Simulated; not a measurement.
**Heat carried by phonons in HgS (Cinnabar, P3_221)**

It takes space group P3_221 (No. 154, trigonal). Conventional cell: a = 4.465 Å, b = 4.465 Å, c = 9.759 Å, α = 90.00°, β = 90.00°, γ = 120.00°. Nearest to Hg lie 2 S at 2.37 Å. Nearest to S lie 2 Hg at 2.37 Å. Farther neighbours and most contacts between anions are not listed.

```
method                                     : DFT PBE, scalar-relativistic, plane waves, PAW
program                                    : unnamed code
settings of one run                        : cutoff 420 eV, 6×6×2 k-mesh, fixed occupations, third order supercell 2×2×1, pair cutoff 3.838 Å, distances inside cutoff 3, atoms in the supercell 24, q-mesh of the transport sums 13×13×5, isotopes natural, dipole term asked on, 2×2×1 supercell
notes                                      : In doubt: the program warns that the response may not be converged on this k-mesh (in some of the runs), which bears on dielectric and field responses. The program’s warnings: phonon interpolation lacks quadrupole term and rigid motions undeclared. The conductivities include the coherence part between close branches; the shares for grains, isotopes, branches and paths are of the relaxation-time populations alone. Cubic couplings among atoms farther apart than the pair cutoff are dropped, and neither the cutoff nor the q-mesh was shown to be converged here. [rest of the remark cut]
highest frequency                          : 360.8 cm⁻¹
Debye temperature from the second moment   : 355 K
κ at 300 K (relaxation time)               : 1.913 W/m/K
κ at 300 K (full solution)                 : 1.973 W/m/K
mean free path at half of κ                : 23.1 nm
share of κ above the three lowest branches : 0.365
```

The lattice of HgS (Cinnabar) conducts 1.97 W/(m K) at 300 K by PBE (mean over directions, full solution). The full solution lies +3 % from the relaxation-time value at 300 K, so the relaxation-time approximation serves here.

### CaF2 (Fluorite, Fm-3m): lattice thermal conductivity

Symmetry: Fm-3m, No. 225, cubic system. The conventional cell has a = 5.326 Å, b = 5.326 Å, c = 5.326 Å, α = 90.00°, β = 90.00°, γ = 90.00°. Nearest to Ca lie 8 F at 2.31 Å. F has 4 Ca at 2.31 Å nearest. Farther neighbours and most contacts between anions are not listed.

```
Ca F
1.0
     0.00000    2.66299    2.66299
     2.66299    0.00000    2.66299
     2.66299    2.66299    0.00000
Ca F
1 2
Cartesian
  0.0000 0.0000 0.0000
  1.3315 1.3315 1.3315
  3.9945 3.9945 3.9945
```

```
method                                     : DFT LDA, scalar-relativistic, plane waves, PAW
program                                    : unnamed code
settings of one run                        : cutoff 420 eV, 8×8×8 k-mesh, fixed occupations, third order supercell 4×4×4, pair cutoff 4.762 Å, distances inside cutoff 5, atoms in the supercell 192, q-mesh of the transport sums 21×21×21, isotopes natural, dipole term asked on, 8×8×8 q-mesh
notes                                      : The program’s warnings: phonon interpolation lacks quadrupole term, rigid motions undeclared and third order batch solves more supercells. A measured thermal conductivity near room temperature is 9.76 W/m/K (arXiv:1611.05481); the calculated 13.3 W/m/K differs by +36 %. The relaxed cell is 7 % smaller in volume than the database cell, which stiffens most phonons and usually raises κ; no run here tested that. Four-phonon, defect and boundary scattering, which are left out, would lower the calculated value; thermal expansion is left out too. The conductivities include the coherence part between close branches; [rest of the remark cut]
highest frequency                          : 486.6 cm⁻¹
Debye temperature from the second moment   : 524 K
κ at 300 K (relaxation time)               : 13.32 W/m/K
mean free path at half of κ                : 9.03 nm
share of κ above the three lowest branches : 0.271
```

The lattice of CaF2 (Fluorite) conducts 13.3 W/(m K) at 300 K by LDA (mean over directions, relaxation-time solution). Above 300 K the relaxation-time κ falls as T^-0.93, near the 1/T law of three-phonon scattering.

Wall times in the study that this comes from, which may hold more runs than are used here (cutoff 420 eV), on shared hosts:

| run | level | formula | atoms | k-mesh | q-mesh | supercell | third-order supercell | dense mesh | hardware | runs | wall time |
| --- | --- | --- | --- | --- | --- | --- | --- | --- | --- | --- | --- |
| SCF | LDA | CaF2 | 3 | 6×6×6 | – | – | – | – | 1 × NVIDIA GB200 with 18 threads of Arm Neoverse V2 | 1 | 1.3 s |
| cell relaxation | LDA | CaF2 | 3 | 8×8×8 | – | – | – | – | 1 × NVIDIA GB200 with 18 threads of Arm Neoverse V2 | 2 | 2.1 to 3.6 s each |
| finite-displacement phonons and thermal conductivity | LDA | CaF2 | 3 in the unit cell | 8×8×8 | 8×8×8 | – | 4×4×4 | 21×21×21 | 1 × NVIDIA GB200 with 18 threads of Arm Neoverse V2 | 1 | 9.3 min |
| SCF | PBE | HgS | 6 | 6×6×2 | – | – | – | – | 1 × NVIDIA GB200 (shared by up to 2 runs) with 18 threads of Arm Neoverse V2 | 1 | 1.1 s |
| cell relaxation | PBE | HgS | 6 | 9×9×4 | – | – | – | – | 1 × NVIDIA GB200 (shared by up to 2 runs) with 18 threads of Arm Neoverse V2 | 2 | 1.9 to 4.7 s each |
| cell relaxation | PBE | HgS | 6 | 10×10×4 | – | – | – | – | 1 × NVIDIA GB200 (shared by up to 2 runs) with 18 threads of Arm Neoverse V2 | 1 | 4.8 s |
| DFPT phonons | PBE | HgS | 6 | 6×6×2 | 2×2×1 | – | – | – | 1 × NVIDIA GB200 (shared by up to 2 runs) with 18 threads of Arm Neoverse V2 | 1 | 13 s |
| finite-displacement phonons and thermal conductivity | PBE | HgS | 6 in the unit cell | 6×6×2 | – | 2×2×1 | 2×2×1 | 13×13×5 | 1 × NVIDIA GB200 (shared by up to 2 runs) with 18 threads of Arm Neoverse V2 | 1 | 1.8 min |

[Logs are printed without paths, hosts, clocks, repeated set-up lines and the standing remarks that a program may print on its own settings, such as how far it seeks lower states.]

[Hosts, paths, dates, database ids (printed as entryN), source tags and the programs' standing remarks are cut or masked in the printed files.]

[A step with changed settings may run another functional than the one named; its input shows which.]
